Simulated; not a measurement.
# Co_B in BP (F-43m), charge +1, part 2 of 2

Wanted: the geometry of Co_B at charge +1 in BP (F-43m), and the states that it brings. We take a cell of 54 host atoms with 1 B taken out and 1 Co put in.

Plane-wave PAW DFT, r2SCAN; relaxation and single points of a defect supercell at fixed charge in a uniform background.

So far: Set-up; Geometry, r2SCAN.

## (3) Levels and charges at this geometry

Level of this step: plane-wave PAW DFT, r2SCAN; single point of a charged defect supercell on the structure relaxed with r2SCAN; PAW set soft_1.

This run also reports how far each state near the gap is spread, and the spin density at the nuclei.

Contents of qp1_M5.point/input.yaml:

```yaml
crystal:
  checkpoint: "../qp1_M5.relax.run"
  host: checkpoint
total_charge: 1
basis:
  ecutwfc: 500
  xc_grid: 2
hamiltonian:
  xc: r2scan
  pseudopotentials: { kind: paw, paw: { folder: soft_1 } }
kpoints:
  mp_grid: { grid: [2, 2, 2], shift: [0.5, 0.5, 0.5] }
magnetization:
  spin_polarized: true
  initial_magnetization: 5
  spin_locking: { lock_magnetization: hard }
scf:
  occupations: { method: fixed }
  max_iter: 80
output:
  forces: true
  eigenvalues: true
  charged_corrections:
    epsilon: 9.31
    static_epsilon: 9.42
    defect_position: [0.666667, 0.333333, 0.666667]
  eigenstates: { localisation: true }
  populations: true
  efg: {}
checkpoint:
  read: "../qp1_M5.relax.run"
  write: "../qp1_M5.point.run"
  compress: false
  write_wavefunctions: false
  write_every: 100000
```

Started as:

```console
dft run input.yaml --threads 4 --pin off --max-ram 7536MiB --backend cpu --events-out ev --progress --plain --runs-dir out
```

Numbers of over 12 decimals in the logs are rounded to 6 here.

Output:

```text
[...]
crystal.checkpoint: the structure is that of <dir>, a `relax` run, at its step 8: its result, under r2scan at a charge of 1 e; 54 atoms read, 1 with a starting moment; crystal.structure_sha256 for this input is
[...]
Crystal: 54 atoms, lattice volume = 630.129 Å³
Basis set: ecut = 500 eV, 16049 PW (Γ), exchange–correlation on 144×144×144 points (8 copies of the dense FFT grid, shifted against one another)
Bands: 171, of which v1, the nominal top of the filled ones, is band 115 counted from 1 (114 counted from 0)
Symmetry: 1 space group operations
[...]
k-points: 4 of 8 (time reversal used)
[...]
Stability of the state it starts from, as read at its close in the collinear treatment: not read, because the mixer in use, unlike msr1, does not test its closes by its own steps (another_mixer); its run was given moments
Starting moments: Σ|m| = 5 μB on 1 of 54 sites; this step starts from the density that it was given
[...]
SCF iter   1: F=—  HF=-29730.540270 eV  |F-HF|=—  |Δ(HF+E_count)|=         —  Δρ=2.13e-6 (↑1.38e-6 ↓2.13e-6)  dr2=2.17e-8  dr2_τ=1.16e-10  dr2_m=9.25e-10  M=5.000 μB ∫|m|=5.040 μB  β_m=1.20  ethr=6.05e-11  ⟨swp⟩=3.5  Hψ=3244  notcnv=0
[...]
SCF iter   2: F=-29730.540270 eV  HF=-29730.540270 eV  |F-HF|=4.29e-8  |Δ(HF+E_count)|=   2.50e-8  Δρ=1.97e-6 (↑1.30e-6 ↓1.97e-6)  dr2=1.87e-8  dr2_τ=1.01e-10  dr2_m=6.97e-10  M=5.000 μB ∫|m|=5.040 μB  ethr=9.46e-12  ⟨swp⟩=3.0  Hψ=3227  notcnv=0
SCF 1 converged in 2 iterations: F = -29730.540270 eV  dr2 = 1.87e-8
[...]
this state was not tested for a lower state beside it, because the mixer in use, unlike msr1, does not test its closes by its own steps (another_mixer; see scf.mixing.algorithm and scf.lower_state_search)
SCF converged after 2 iterations
Magnetization: 5.0000 μB (117.0000 up, 112.0000 down)
Absolute magnetization: 5.0411 μB (∫|ρ↑−ρ↓|, with the PAW one-centre terms)
[...]
Per-site moments (μB) at R_I (Å): [(0.015970, 0.806374), (0.027646, 0.799076), (0.015667, 0.806856), [... 51 left out ...]
Free energy (F): -29730.540270 eV
[...]
Internal energy: -29730.540270 eV  (E = F + TS)
E sigma→0 (E₀):  -29730.540270 eV
Fermi energy:    9.480228 (↑ 10.003449, ↓ 8.957007) eV
[...]
--- Forces (eV/Å), atoms counted from 1 ---
  atom   1  B     -0.00070221     0.00026333     0.00006553
  atom   2  P      0.00092654     0.00049992     0.00008082
  [... 2 atoms left out ...]
  atom   5  B     -0.00023609     0.00065383     0.00076952
  [... 16 atoms left out ...]
  atom  22  P     -0.00024610    -0.00058377     0.00024562
  [... 1 atom left out ...]
  atom  24  P      0.00042142     0.00059336    -0.00018815
  atom  25  B     -0.00034227    -0.00053783    -0.00017211
  [... 2 atoms left out ...]
  atom  28  P     -0.00009941    -0.00079711    -0.00058667
  [... 6 atoms left out ...]
  atom  35  B      0.00098235    -0.00009991     0.00023584
  [... 4 atoms left out ...]
  atom  40  P     -0.00116286     0.00035743    -0.00056489
  [... 2 atoms left out ...]
  atom  43  B      0.00038057     0.00086295    -0.00000714
  [... 3 atoms left out ...]
  atom  47  Co     0.00117151     0.00030585    -0.00011907
  [... 5 atoms left out ...]
  atom  53  B     -0.00021694     0.00101935     0.00040178
  [... 1 atom left out ...]
  max |Σ_I F_I| component: 2.77e-3 eV/Å
--- PAW observables at the nuclei: V_zz in 10²¹ V/m², potentials from the cell's mean, atoms counted from 1 ---
  [... 8 lines on atoms farther from the defect left out ...]
  atom   5  B  V_zz =    -0.101645   η = 0.5015   by run symmetry: allowed
            electrostatic potential = -326.006719 V   contact ρ = 485.132422 e/Å³   contact ρ_s (e/Å³): all electrons +0.098582, valence +0.129142
  [... 32 lines on atoms farther from the defect left out ...]
  atom  22  P  V_zz =    -3.073162   η = 0.1659   by run symmetry: allowed
[...]
atom  24  P  V_zz =    -3.732865   η = 0.0760   by run symmetry: allowed
[...]
atom  25  B  V_zz =    +0.073936   η = 0.7923   by run symmetry: allowed
[...]
atom  28  P  V_zz =    -3.649850   η = 0.1882   by run symmetry: allowed
[...]
atom  35  B  V_zz =    -0.101614   η = 0.5027   by run symmetry: allowed
[...]
atom  40  P  V_zz =    -3.651638   η = 0.1881   by run symmetry: allowed
[...]
atom  43  B  V_zz =    +0.071478   η = 0.2411   by run symmetry: allowed
[...]
atom  47  Co V_zz =   +13.225122   η = 0.0100   by run symmetry: allowed
[...]
atom  53  B  V_zz =    +0.134077   η = 0.6879   by run symmetry: allowed
[...]
--- Charged-cell corrections in eV (Makov–Payne, q = +1.000 e, ε = 9.310 of the electrons, 9.420 with the ions) ---
[...]
E_corr1          = +0.260537  (monopole, q²α_M/2εL)
  F Makov-Payne    = n/a  (the rows are of the electrons' constant alone; dft place-levels tells what screens the charge)
[...]
--- Band table (eV; the first three rows and the last of 8) ---
[...]
[... further k-points left out ...]
--- Löwdin populations: 54 sites ---
  site symbol       q [e]    m [muB]
     0      B      3.6160     0.0260
     1      P      4.2559     0.0494
  [... 2 atoms left out ...]
     4      B      3.6227     0.0599
  [... 16 atoms left out ...]
    21      P      4.6020     0.2891
  [... 1 atom left out ...]
    23      P      4.6114     0.2855
    24      B      3.6307     0.0453
  [... 2 atoms left out ...]
    27      P      4.6091     0.2858
  [... 6 atoms left out ...]
    34      B      3.6228     0.0599
  [... 4 atoms left out ...]
    39      P      4.6091     0.2858
  [... 2 atoms left out ...]
    42      B      3.6235     0.0590
  [... 3 atoms left out ...]
    46     Co     16.1485     2.1347
  [... 5 atoms left out ...]
    52      B      3.6330     0.0421
  [... 1 atom left out ...]
  spilling = 0.008649 (of n_electrons = 229.000000)
```

Wall time 61 s (4 threads of Arm Neoverse V1, shared host); peak memory 3.1 GiB.

States next to the filling edge at the first k-point, on the run's own zero (eigenstates.tsv). The participation number counts the atoms that a state is spread over, of 54; bands count from 0.

```csv
spin,band,energy (eV),occupation,participation,largest share on,share
down,106,7.937,1.00,45.8,B5,0.03
down,107,8.077,1.00,11.9,Co47,0.27
down,108,8.220,1.00,48.0,Co47,0.05
down,109,8.297,1.00,39.5,Co47,0.09
down,110,8.352,1.00,5.2,Co47,0.43
down,111,8.957,1.00,44.6,Co47,0.05
down,112,9.061,0.00,40.8,Co47,0.08
down,113,9.195,0.00,1.9,Co47,0.73
down,114,10.381,0.00,5.9,Co47,0.36
down,115,10.880,0.00,7.1,Co47,0.32
down,116,11.145,0.00,6.0,Co47,0.38
up,111,8.110,1.00,42.9,P48,0.04
up,112,8.762,1.00,41.5,Co47,0.05
up,113,8.778,1.00,40.9,Co47,0.05
up,114,9.350,1.00,9.6,Co47,0.22
up,115,9.978,1.00,12.3,Co47,0.18
up,116,10.003,1.00,12.0,Co47,0.18
up,117,11.322,0.00,51.3,P8,0.03
up,118,11.330,0.00,52.0,P16,0.03
up,119,11.346,0.00,51.9,P16,0.03
up,120,11.610,0.00,47.9,P46,0.03
up,121,11.623,0.00,47.7,P42,0.03
```

Under r2SCAN at the first k-point of a 2×2×2 shifted mesh, the highest filled state is spin up, spread over 12 of 54 atoms, and the lowest empty one, 0.94 eV below it, is spin down, spread over 41 of 54 atoms.

Valence electrons by atom (Löwdin), nearest atoms first, with the excess over far atoms of the same element, which can also hold differences between inequivalent host sites (the log counts sites from 0):

```csv
atom,distance from the centre (Å),electrons,excess
Co47,0.01,16.149,-
P24,2.13,4.611,0.342
P28,2.13,4.609,0.340
P40,2.14,4.609,0.340
P22,2.14,4.602,0.333
B43,3.22,3.624,0.006
B35,3.23,3.623,0.006
B53,3.23,3.633,0.016
```

The largest moments in the atoms' spheres: Co47 2.03, P24 0.08, P22 0.08, P40 0.08, P28 0.08, B5 0.04 μB.

Contact couplings A = (2/3) μ0 ge μB gN μN ρs / (2S h), for each element's most abundant magnetic isotope:

```csv
atom,isotope,distance from the centre (Å),contact spin density (e/Å³),A (MHz)
P22,31P,2.14,0.625,33.5
P28,31P,2.13,0.622,33.4
P40,31P,2.14,0.622,33.4
P24,31P,2.13,0.621,33.3
P20,31P,4.94,0.477,25.6
P16,31P,4.94,0.458,24.6
P34,31P,4.94,0.451,24.2
P4,31P,4.94,0.451,24.2
P32,31P,4.94,0.423,22.7
P2,31P,4.94,0.423,22.7
```

From the caveats of place-levels on the r2SCAN run of this state at a 2×2×2 shifted mesh, each cut to its opening words:

- charge +1 (5 μB): it parts from the run at its places by a charge that spreads by about 2.2 Å along one vector (1.4 Å or more is wide), by its potential at epsilon 9.31, taken [...]
- charge +1 (5 μB): its alignment with the host at atomic sites is doubtful: the mean over the far sites moves by +0.0841 eV from their farther parts to their nearer, more than [...]
- charge +1 (5 μB): its moments are held at its close (magnetization.spin_locking), by a field of 0.471 eV a Bohr magneton, and its energy and levels are of the state that this [...]
- charge +1 (5 μB): filled levels lie above empty ones at the fixed electron count
- charge +1 (5 μB): flagged: stability check not made

## (4) Outcome

| Item | Value |
| --- | --- |
| charge | +1 |
| total moment | 5.00 μB, locked in the input |
| energy over the lowest state of this charge, uncorrected | 2.26 eV |
| energy gained in the first finished relaxation of this state as set up | 2.52 eV, from the randomly displaced start |
| largest displacement from the ideal sites | 0.18 Å |
| neighbours of Co47 | P 2.13, P 2.14, P 2.14, P 2.14, B 3.23, B 3.23, B 3.23, B 3.23, B 3.23, B 3.24, B 3.24, B 3.24, B 3.24, B 3.24 Å |
| correction by place-levels, image charge and alignment (r2SCAN) | 0.33 eV |
| move of Co47 off its site | 0.01 Å |
| highest filled state at the first k-point | spin up, spread over 12 of 54 atoms |
| lowest empty state at the first k-point | 0.94 eV below it, spin down, spread over 41 of 54 atoms |
| largest moment in an atom's sphere | 2.03 μB on Co47 |
| largest contact hyperfine coupling | 34 MHz (31P, P22) |

At charge +1 the cell relaxes by 2.52 eV from its start (a figure that depends in part on that start) in its first finished relaxation; after the last one (r2SCAN) atoms stand up to 0.18 Å from the ideal sites; at the first k-point the highest filled state is spread over 12 of 54 atoms and the lowest empty one lies 0.94 eV below it. place-levels (r2SCAN) holds charge +1 at 1 μB (lowest), 3 μB (1.03 eV over the lowest) and 5 μB (2.23 eV over the lowest), and puts (+1/0) at 0.34 eV above the valence top, with a gap of 1.41 eV. Another run of this charge, with another spin or start, lies 2.26 eV lower under r2SCAN at a 2×2×2 shifted mesh, so this is not the ground state. The energy fell by 2.521 eV from the randomly displaced start; against the sites as typed, P22 ends farthest off, by 0.18 Å, once the mean shift is taken out. What this leaves open: r2SCAN makes the gap too small and tends to spread out bound carriers.

[Logs are printed without paths, hosts, clocks, repeated set-up lines and the standing remarks that a program may print on its own settings, such as how far it seeks lower states.]

[Hosts, paths, dates, database ids (printed as entryN), source tags and the programs' standing remarks are cut or masked in the printed files.]

[A defect's name tells the site on which it was built; relaxed atoms can leave that site.]

[For some hosts the program warned that the k-mesh of the response run may be too coarse for force constants and the static dielectric constant; such warnings are not shown here.]
